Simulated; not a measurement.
# Lattice dynamics of YN (Fm-3m), part 2 of 3

Wanted: phonon frequencies of YN (Fm-3m) and what follows from them.

DFT PBEsol, scalar-relativistic, plane waves, PAW.

So far. Step 3 (Tight relaxation): The forces vanish by symmetry and the pressure is -0.002 GPa, within the tolerances set. The cell now holds 14.32 Å³/atom. The relaxed cell has a = 4.856 Å (conventional setting).

### Step 4. Linear response at the zone centre

The zone centre comes first: it holds the modes that light can see, as far as symmetry allows. No field response is asked.

File input.yaml:

```yaml
crystal:
  lattice:
    - [0.0, 2.4281564098, 2.4281564098]
    - [2.4281564098, 0.0, 2.4281564098]
    - [2.4281564098, 2.4281564098, 0.0]
  atoms:
    - { symbol: "Y", position: [0.0, 0.0, 0.0] }
    - { symbol: "N", position: [0.5, 0.5, 0.5] }
kpoints:
  mp_grid: { grid: [12, 12, 12] }
hamiltonian:
  xc: pbesol
scf:
  occupations: { method: gaussian, width: 0.01 }
output:
  eigenvalues: true
phonons:
  method: dfpt
```

The run is started by

```console
$ dft run input.yaml --threads 4 --pin off --max-ram 7168MiB --backend cpu --events-out ev --progress --plain --runs-dir out
```

Numbers of over 12 decimals in the logs are rounded to 6 here.

Log:

```text
[...]
Crystal: 2 atoms, lattice volume = 28.633 Å³
Basis set: ecut = 420 eV, 537 PW (Γ), exchange–correlation on 48×48×48 points (8 copies of the dense FFT grid, shifted against one another)
Bands: 12, of which v1, the nominal top of the filled ones, is band 8 counted from 1 (7 counted from 0)
Symmetry: 48 space group operations
k-points: 163 of 1728 (irreducible under 8 space group operations, time reversal used)
[...]
SCF iter   1: F=—  HF=-4177.255844 eV  |F-HF|=—  |Δ(HF+E_count)|=         —  Δρ=1.43e-2  dr2=6.91e-2  ethr=1.77e-3  ⟨swp⟩=6.0  Hψ=10473  notcnv=0
[...]
SCF iter   7: F=-4177.241606 eV  HF=-4177.241606 eV  |F-HF|=9.09e-13  |Δ(HF+E_count)|=  2.36e-11  Δρ=7.44e-8  dr2=4.17e-13  ethr=1.00e-12  ⟨swp⟩=5.2  Hψ=7630  notcnv=0
SCF 1 converged in 7 iterations: F = -4177.241606 eV  dr2 = 4.17e-13
[...]
DFPT response loops at Γ: preconditioner auto → none (the input reference at scf.mixing.eps_inf says where Resta's filter doesn't serve); β = 0.50; Broyden in place of MSR1
SCF converged after 7 iterations
Free energy (F): -4177.241606 eV
[...]
Internal energy: -4177.241606 eV  (E = F + TS)
E sigma→0 (E₀):  -4177.241606 eV
Fermi energy:    12.139419 eV
[...]
--- Band table (eV; the first three rows and the last of 163) ---
  k-point 0: bands = [... 4 lower, -0.7896, 12.1017, 12.1017, 12.1017, 15.2296, 15.2296, 15.2296, 16.3730]
  k-point 1: bands = [... 4 lower, -0.6580, 11.6374, 11.8470, 11.8470, 15.2886, 15.4086, 15.4086, 16.7892]
  k-point 2: bands = [... 4 lower, -0.3078, 10.6564, 11.2820, 11.2820, 15.4312, 15.8938, 15.8938, 17.7483]
  k-point 162: bands = [... 4 lower, 0.1644, 9.8926, 10.5532, 10.5532, 16.1191, 16.1191, 19.6155, 20.2292]
--- Phonons (Γ-DFPT): 2 representative perturbations + reference, on 163 of 1728 k-points (Σ response iterations 6) ---
  k mesh reduced under 8 symmetry operations, with k and −k counted as one. Each operation leaves every solved perturbation unchanged. A smaller set is not used because it would not reduce the number of displacements times k-points to solve
  ASR residual: 2.222e-5 → 0.000e0 eV/Å²; symmetrization residual: 2.859e-7 eV/Å²
  ASR residual per site (eV/Å²): 1.41e-5 2.22e-5
  Γ frequencies (cm⁻¹): 0.00 0.00 0.00 168.16 168.16 168.16
  non-analytic LO–TO correction: not included (Born effective charges unavailable; polar crystals: no LO–TO splitting at Γ)
```

Wall time 3.7 s (4 threads of Arm Neoverse V1, shared host); peak memory 0.45 GiB.

Numbers from this step:

```
sum-rule residual before enforcement                    : 2.22e-5 eV/Å²
point group                                             : m-3m
highest optical mode at the zone centre (no LO-TO term) : 168.2 cm⁻¹
lowest optical zone-centre mode                         : 168.2 cm⁻¹
```

Without the LO-TO term. Patterns of degenerate modes are one choice out of their space. The modes at Γ (shares of kinetic energy by element, %):

| mode | frequency (cm⁻¹) | symmetry | Y % | N % |
| --- | --- | --- | --- | --- |
| 1 | 0.0 | acoustic | 86 | 14 |
| 2 | 0.0 | acoustic | 86 | 14 |
| 3 | 0.0 | acoustic | 86 | 14 |
| 4 | 168.2 | T1u | 14 | 86 |
| 5 | 168.2 | T1u | 14 | 86 |
| 6 | 168.2 | T1u | 14 | 86 |

Displacements in mode 4 (168.2 cm⁻¹), the largest set to 1:
```
Y1   0.00  0.00 -0.16
N2   0.00  0.00  1.00
```

Before it was imposed, the acoustic sum rule was missed by 2.2e-5 eV/Å². Small misses are needed for a sound result but don't prove that mesh and cutoff are converged. The lowest optical mode is real, 168 cm⁻¹.

### Step 5. Phonons on a q mesh

Stability and thermal properties need the whole zone. Linear response on a 4×4×4 q mesh gives force constants as far as a supercell of that size would.

Edit input.yaml of step 4 so:

```diff
@@ -18 +18,8 @@
   method: dfpt
+  qmesh: [4, 4, 4]
+  temperatures: { t_max: 1000, t_step: 50 }
+  qpath:
+    path:
+      - [[0.0, 0.0, 0.0], [0.5, 0.0, 0.5], [0.625, 0.25, 0.625]]
+      - [[0.375, 0.375, 0.75], [0.0, 0.0, 0.0], [0.5, 0.5, 0.5], [0.5, 0.25, 0.75], [0.5, 0.0, 0.5]]
+    npoints: 10
```

Log:

```text
[...]
Crystal: 2 atoms, lattice volume = 28.633 Å³
Basis set: ecut = 420 eV, 537 PW (Γ), exchange–correlation on 48×48×48 points (8 copies of the dense FFT grid, shifted against one another)
Bands: 12, of which v1, the nominal top of the filled ones, is band 8 counted from 1 (7 counted from 0)
Symmetry: 48 space group operations
k-points: 72 of 1728
[...]
SCF iter   1: F=—  HF=-4177.255907 eV  |F-HF|=—  |Δ(HF+E_count)|=         —  Δρ=1.44e-2  dr2=6.92e-2  ethr=1.77e-3  ⟨swp⟩=6.0  Hψ=4648  notcnv=0
[...]
SCF iter   7: F=-4177.241606 eV  HF=-4177.241606 eV  |F-HF|=1.82e-12  |Δ(HF+E_count)|=  2.46e-11  Δρ=7.47e-8  dr2=4.27e-13  ethr=1.00e-12  ⟨swp⟩=5.2  Hψ=3356  notcnv=0
SCF 1 converged in 7 iterations: F = -4177.241606 eV  dr2 = 4.27e-13
[...]
SCF iter   8: F=-4177.241606 eV  HF=-4177.241606 eV  |F-HF|=0.00e0  |Δ(HF+E_count)|=  9.09e-13  Δρ=1.55e-9  dr2=7.29e-16  ethr=1.00e-12  ⟨swp⟩=1.0  Hψ=2016  notcnv=0
SCF 2 converged in 8 iterations: F = -4177.241606 eV  dr2 = 7.29e-16
k-points: 163 of 1728 (irreducible under 8 space group operations, time reversal used)
[...]
SCF iter   3: F=-4177.241606 eV  HF=-4177.241606 eV  |F-HF|=6.37e-12  |Δ(HF+E_count)|=  1.91e-11  Δρ=1.71e-7  dr2=8.04e-12  ethr=1.00e-12  ⟨swp⟩=1.0  Hψ=4739  notcnv=0
SCF 3 converged in 3 iterations: F = -4177.241606 eV  dr2 = 8.04e-12
NSCF: frozen V_eff on 150 k-points
[...]
── the response to a field inside a basis, on 14×14×14 k-points: an SCF that follows is theirs, and a resumed run solves both again ──
Bands: 9, of which v1, the nominal top of the filled ones, is band 8 counted from 1 (7 counted from 0)
k-points: 280
[...]
Eigensolver: Dense (280 Hₖ)
SCF iter   1: F=—  HF=-4177.242707 eV  |F-HF|=—  |Δ(HF+E_count)|=         —  Δρ=2.51e-4  dr2=3.51e-6  ethr=1.00e-1
[...]
SCF iter   4: F=-4177.242710 eV  HF=-4177.242710 eV  |F-HF|=3.31e-9  |Δ(HF+E_count)|=   2.60e-7  Δρ=7.11e-6  dr2=4.23e-9  ethr=5.54e-9
SCF 1 converged in 4 iterations: F = -4177.242710 eV  dr2 = 4.23e-9
[...]
DFPT response loops at q = (0, 0, 0.25) (fractional): preconditioner auto → Resta (q_TF=auto, 2.476 Å⁻¹)  ε∞=28.2 (no band partly filled); β = 1.00, the filter's whole step (`scf.mixing.beta` (0.50) is not read by the response loops at its default; to damp them type it under 1.00, their step now; it binds the ground state too); Broyden in place of MSR1
[...]
SCF converged after 7 iterations
Free energy (F): -4177.241606 eV
[...]
Internal energy: -4177.241606 eV  (E = F + TS)
E sigma→0 (E₀):  -4177.241606 eV
Fermi energy:    12.139419 eV
[...]
--- Band table (eV; the first three rows and the last of 72) ---
  k-point 0: bands = [... 4 lower, -0.7896, 12.1017, 12.1017, 12.1017, 15.2296, 15.2296, 15.2296, 16.3730]
  k-point 1: bands = [... 4 lower, -0.6580, 11.6374, 11.8470, 11.8470, 15.2886, 15.4086, 15.4086, 16.7892]
  k-point 2: bands = [... 4 lower, -0.3078, 10.6564, 11.2820, 11.2820, 15.4312, 15.8938, 15.8938, 17.7483]
  k-point 71: bands = [... 4 lower, 0.1644, 9.8926, 10.5532, 10.5532, 16.1191, 16.1191, 19.6155, 20.2292]
--- Phonons (Γ-DFPT): 2 representative perturbations + reference (Σ response iterations 6) ---
  ASR residual: 2.210e-5 → 0.000e0 eV/Å²; symmetrization residual: 4.923e-7 eV/Å²
  ASR residual per site (eV/Å²): 1.66e-5 2.21e-5
  Γ frequencies (cm⁻¹): 0.00 0.00 0.00 168.16 168.16 168.16
  Unit cell's response to a homogeneous field: 3 representative field directions (Σ response iterations 12)
  ε∞ (high-frequency dielectric tensor):
       15.096325     0.000000    -0.000000
        0.000000    15.096325     0.000000
       -0.000000     0.000000    15.096325
  ε⁰ (static dielectric tensor): not given — the deck does not say what the cell's rigid motions are, and on a molecule in a box or a wire the rigid rotations would enter the sum over the modes at Γ. For a crystal or a slab, whose only rigid motions are the translations, set phonons.rigid_motions: translations.
  Born effective charges Z* (e; rows j = field, columns β = displacement):
    site 0:
         4.75965   -0.00000    0.00000
         0.00000    4.75965   -0.00000
        -0.00000    0.00000    4.75965
    site 1:
        -4.75965    0.00000   -0.00000
        -0.00000   -4.75965    0.00000
         0.00000   -0.00000   -4.75965
  Z* charge neutrality: 1.938e-3 e pre-enforcement
  solved inside a basis spanned on the 12×12×12 k-mesh, on 14×14×14 k-points transformed towards the longest dipole: ε∞ is read to err by 5.3e-2, Z* by 1.9e-2 e; Z* is corrected for what the basis lacks
  optical modes at Γ without the LO–TO term, one row a degenerate level:
      ω (cm⁻¹)  modes    IR ((D/Å)²/amu)
        168.16      3           129.5766
  optical modes at Γ + LO–TO along q̂ = [1.0000, 0.0000, 0.0000]:
      ω (cm⁻¹)  modes    IR ((D/Å)²/amu)
        168.16      2            86.3844
        491.33      1            43.1922
  optical modes at Γ + LO–TO along q̂ = [0.0000, 1.0000, 0.0000]:
      ω (cm⁻¹)  modes    IR ((D/Å)²/amu)
        168.16      2            86.3844
        491.33      1            43.1922
  optical modes at Γ + LO–TO along q̂ = [0.0000, 0.0000, 1.0000]:
      ω (cm⁻¹)  modes    IR ((D/Å)²/amu)
        168.16      2            86.3844
        491.33      1            43.1922
--- Phonons (arbitrary-q DFPT): 8 irreducible q on the 4×4×4 mesh ---
  q = [0.0000, 0.0000, 0.0000] (star 1, of the zone-centre solve; hermiticity 7.82e-7, symmetrization 3.27e-13): -0.00 0.00 0.00 168.16 168.16 168.16
  q = [0.0000, 0.0000, 0.2500] (star 8, 2 solved perturbations on 936 of 1728 k-point pairs; hermiticity 1.14e-7, symmetrization 3.71e-14): 106.56 106.56 208.18 317.88 317.88 553.06
[...]
q = [0.0000, 0.2500, 0.2500] (star 6, 4 solved perturbations in 1608 linear systems a pass and spin channel, the states on 510 of 1728 k-point pairs; hermiticity 3.75e-8, symmetrization 1.63e-14): 125.72 125.72 195.64 270.47 270.47 526.39
[...]
sum rule: each row above includes the acoustic sum rule's correction from the zone centre's row sums; it moved no ω² by more than (0.65 cm⁻¹)²
  mesh force constants: q→R imaginary residual 1.68e-18; ASR residual 2.210e-5 → 0.000e0 eV/Å²; symmetrization residual 8.882e-15 eV/Å²
  interpolated dispersion: 63 rows × 6 modes
  density of states and harmonic sums: on the 24×24×24 q-mesh, interpolated from the force constants of a 4×4×4 supercell (with the dipole–dipole term)
  largest difference from the sums on the solved wave vectors: F 7.41e-3 eV, S 1.15e-5 and C_V 3.97e-6 eV/K
  zero-point energy: 0.108687 eV/cell   skipped modes (ω ≤ 0): 3   left out of the sums: 3.62e-5 of the cell's modes: C_V's classical limit lies that fraction below 3 k_B per atom; for a crystal, a wire or a layer, F and S can be off by more, and a phonons.interpolated_qmesh denser along its periods is the remedy for the sampling
```

Run time: 1.9 min. Hardware: 4 threads; peak memory 1.7 GiB; 7.5 min of CPU time.

Numbers from this step:

| Item | Value |
| --- | --- |
| sum-rule residual before enforcement | 2.21e-5 eV/Å² |
| lowest frequency on the path | 0 cm⁻¹ |
| highest frequency on the path or at a solved wavevector | 563.6 cm⁻¹ |
| mean frequency | 292.2 cm⁻¹ |
| Debye temperature (second moment) | 594 K |
| logarithmic mean frequency | 262.1 cm⁻¹ |
| lowest mode on the q mesh (acoustic modes at Γ apart) | 106.6 cm⁻¹ |
| zero-point energy per atom | 54.34 meV |
| heat capacity at 300 K | 20.86 J/(mol atoms K) |
| vibrational entropy at 300 K | 21.47 J/(mol atoms K) |

Frequencies (cm⁻¹) solved at each irreducible wavevector; negative means imaginary. Frequencies by wavevector, by row:

| q in reciprocal lattice units | star | mode 1 | mode 2 | mode 3 | mode 4 | mode 5 | mode 6 |
| --- | --- | --- | --- | --- | --- | --- | --- |
| 0 0 0 | 1 | 0 | 0 | 0 | 168.2 | 168.2 | 168.2 |
| 0 0 0.25 | 8 | 106.6 | 106.6 | 208.2 | 317.9 | 317.9 | 553.1 |
| 0 0 -0.5 | 4 | 141.3 | 141.3 | 307.2 | 381.2 | 381.2 | 557.1 |
| 0 0.25 0.25 | 6 | 125.7 | 125.7 | 195.6 | 270.5 | 270.5 | 526.4 |
| 0 0.25 -0.5 | 24 | 157.1 | 181.9 | 254.3 | 344.2 | 395.3 | 493.2 |
| 0 0.25 -0.25 | 12 | 139.1 | 176.8 | 253.9 | 360.9 | 380.8 | 531.5 |
| 0 -0.5 -0.5 | 3 | 148.9 | 148.9 | 233.6 | 253.9 | 253.9 | 442.2 |
| 0.25 -0.5 -0.25 | 6 | 207 | 209.7 | 209.7 | 396.7 | 396.7 | 435.8 |

Interpolated from a 4×4×4 q mesh, with the LO-TO term (at Γ the limit along the path; where Γ stands inside the path, tables give the limit on arrival). The phonon branches at the labelled points (cm⁻¹):

| point | branch 1 | branch 2 | branch 3 | branch 4 | branch 5 | branch 6 |
| --- | --- | --- | --- | --- | --- | --- |
| Γ | 0 | 0 | 0 | 168 | 168 | 491 |
| halfway | 126 | 126 | 196 | 270 | 270 | 526 |
| X | 149 | 149 | 234 | 254 | 254 | 442 |
| halfway | 158 | 184 | 230 | 283 | 325 | 437 |
| U | 163 | 220 | 228 | 340 | 421 | 441 |
| jump to K | 163 | 220 | 228 | 340 | 421 | 441 |
| halfway | 116 | 145 | 222 | 324 | 353 | 543 |
| Γ | 0 | 0 | 0 | 168 | 168 | 491 |
| halfway | 107 | 107 | 208 | 318 | 318 | 553 |
| L | 141 | 141 | 307 | 381 | 381 | 557 |
| halfway | 159 | 179 | 274 | 380 | 393 | 520 |
| W | 207 | 210 | 210 | 397 | 397 | 436 |
| halfway | 179 | 187 | 227 | 322 | 356 | 432 |
| X | 149 | 149 | 234 | 254 | 254 | 442 |

The phonon branches as a text plot (rows in cm⁻¹):

```
    552 |                       **          *********
    528 |   ****             ***  **      **         **
    505 | **    *           *       **  **             *
    481 |*       *         *          **                *
    458 |         ***
    434 |            ******                              *** ****
    411 |                ***                               **
    387 |                   ***                 ************ *
    364 |               *  * ****             **            *
    341 |                **    *             *               *
    317 |              **       **          *    **           *
    294 |              *         *         *   **  ***        *
    270 |    *******  *           **          *       **       **
    247 |   *       **     *****          *  *          *       *
    223 |       ***********     *   *                    * ******
    200 |  *   *        *  **    *       *  *          *******
    176 |**  **        *     ***     ****  *         ****    **
    153 |        ************** * **             ******        **
    129 |   *  **              * *        *  ****
    106 |  * **                 *****       *
     82 |   *                     ***    ***
     59 | **                        **  **
     35 | *                          *  *
     12 |*                            **
         Γ           X  U|K            Γ         L        W     X
```

The phonon density of states has structure finer than the step of the table below, so its rows give means over 25 cm⁻¹, whole bins alone (the curve runs from 2.5 to 562 cm⁻¹). Peaks (cm⁻¹: height): 157.5: 0.0358, 232.5: 0.0257, 377.5: 0.0342, 537.5: 0.0165.

Tetrahedra on a 24×24×24 mesh, mean over bins of 5 cm-1. Interpolated from a 4×4×4 q mesh. The phonon density of states by wavenumber; means over each step:

| wavenumber (cm⁻¹) | phonon density of states (1/cm⁻¹/cell) |
| --- | --- |
| 25 | 1.1e-4 |
| 50 | 5.9e-4 |
| 75 | 0.00190 |
| 100 | 0.00508 |
| 125 | 0.0125 |
| 150 | 0.0299 |
| 175 | 0.0222 |
| 200 | 0.0131 |
| 225 | 0.0138 |
| 250 | 0.0151 |
| 275 | 0.0123 |
| 300 | 0.00984 |
| 325 | 0.0102 |
| 350 | 0.0142 |
| 375 | 0.0259 |
| 400 | 0.0128 |
| 425 | 0.00182 |
| 450 | 0.00483 |
| 475 | 0.00508 |
| 500 | 0.00695 |
| 525 | 0.0118 |
| 550 | 0.00972 |

Phonopy on the run's constants, 21x21x21 mesh, Gaussian sigma 4.3 cm-1. Interpolated from a 4×4×4 q mesh. Table of partial phonon density of states by wavenumber; read off at these points; values in 1/cm⁻¹/cell:

| wavenumber (cm⁻¹) | N | Y |
| --- | --- | --- |
| 0.0 | 0 | 2.0e-5 |
| 20.0 | 0 | 2.8e-5 |
| 40.0 | 2.2e-5 | 2.2e-4 |
| 60.0 | 5.0e-5 | 7.0e-4 |
| 80.0 | 1.1e-4 | 0.00197 |
| 100.0 | 1.6e-4 | 0.00475 |
| 120.0 | 2.4e-4 | 0.0101 |
| 140.0 | 2.7e-4 | 0.0225 |
| 160.0 | 4.0e-4 | 0.0337 |
| 180.0 | 4.4e-4 | 0.0178 |
| 200.0 | 8.3e-4 | 0.0124 |
| 220.0 | 0.00101 | 0.00780 |
| 231.6 | 0.00182 | 0.0184 |
| 240.0 | 0.00148 | 0.0148 |
| 260.0 | 0.00299 | 0.0113 |
| 280.0 | 0.00658 | 0.00576 |
| 300.0 | 0.00799 | 0.00219 |
| 320.0 | 0.00954 | 1.2e-4 |
| 340.0 | 0.0134 | 1.2e-4 |
| 360.0 | 0.0157 | 1.2e-4 |
| 380.0 | 0.0308 | 2.8e-4 |
| 400.0 | 0.0121 | 2.0e-4 |
| 420.0 | 0.00125 | 3.1e-5 |
| 440.0 | 0.00487 | 1.4e-4 |
| 460.0 | 0.00439 | 9.5e-5 |
| 480.0 | 0.00462 | 9.8e-5 |
| 500.0 | 0.00650 | 1.8e-4 |
| 520.0 | 0.00962 | 3.7e-4 |
| 537.4 | 0.0148 | 8.6e-4 |
| 540.0 | 0.0141 | 8.1e-4 |
| 560.0 | 0.00383 | 1.6e-4 |
| 580.0 | 0 | 0 |

Second derivatives of the energy by pair, one row for each kind of neighbour of each atom listed. Each entry sums the pair over the periodic images of the supercell that the q mesh stands for, and in a polar crystal it holds the long-range dipole part too. Force constants by pair, by row:

| atom | neighbour | distance (Å) | third of the trace (eV/Å²) | along the pair's line (eV/Å²) |
| --- | --- | --- | --- | --- |
| Y1 | itself | 0 | 12.82 | – |
| Y1 | N | 2.428 | -0.8714 | 0.0167 |
| Y1 | Y | 3.434 | -0.5644 | -3.168 |
| Y1 | N | 4.206 | -0.0418 | 0.4034 |
| Y1 | Y | 4.856 | -0.3864 | -1.293 |
| Y1 | N | 5.43 | 0.1221 | 0.4933 |
| Y1 | Y | 5.948 | -0.0241 | -0.1878 |
| Y1 | Y | 6.868 | -0.0795 | -0.3657 |
| Y1 | N | 7.284 | 0.0406 | 0.1188 |
| N2 | itself | 0 | 8.47 | – |
| N2 | Y | 2.428 | -0.8714 | 0.0167 |
| N2 | N | 3.434 | -0.1495 | -1.299 |
| N2 | Y | 4.206 | -0.0418 | 0.4034 |
| N2 | N | 4.856 | -0.481 | -1.296 |
| N2 | Y | 5.43 | 0.1221 | 0.4933 |
| N2 | N | 5.948 | -0.0108 | -0.1336 |
| N2 | N | 6.868 | -0.1625 | -0.4817 |
| N2 | Y | 7.284 | 0.0406 | 0.1188 |

Harmonic thermodynamic functions per atom, from the density of states. Interpolated from a 4×4×4 q mesh. Thermodynamic functions, by row:

| T (K) | F_vib (meV/atom) | S (J/mol-atom/K) | C_V (J/mol-atom/K) |
| --- | --- | --- | --- |
| 0 | 54.34 | 0 | 0 |
| 50 | 54.25 | 0.795 | 2.489 |
| 100 | 52.96 | 4.522 | 8.943 |
| 200 | 43.49 | 13.68 | 17.31 |
| 300 | 25.12 | 21.47 | 20.86 |
| 400 | -0.48 | 27.71 | 22.46 |
| 500 | -31.93 | 32.83 | 23.3 |
| 600 | -68.24 | 37.12 | 23.78 |
| 700 | -108.7 | 40.81 | 24.07 |
| 800 | -152.7 | 44.04 | 24.27 |
| 900 | -199.8 | 46.91 | 24.41 |
| 1000 | -249.8 | 49.48 | 24.51 |

Harmonic mean-square displacement, third of the trace. Interpolated from a 4×4×4 q mesh. Mean square displacements, by row:

| T (K) | Y1 U_eq (Å²) | N2 U_eq (Å²) |
| --- | --- | --- |
| 0 | 0.00112 | 0.00323 |
| 100 | 0.00146 | 0.00336 |
| 300 | 0.00331 | 0.00497 |
| 600 | 0.0064 | 0.0086 |

Symmetry leaves 8 wavevectors to solve. The lowest mode among them, the acoustic zeros apart, lies at q = (0, 0, 0.25) and is real, 107 cm⁻¹.

(Continued in part 3 of 3.)

[Logs are printed without paths, hosts, clocks, repeated set-up lines and the standing remarks that a program may print on its own settings, such as how far it seeks lower states.]

[Hosts, paths, dates, database ids (printed as entryN), source tags and the programs' standing remarks are cut or masked in the printed files.]
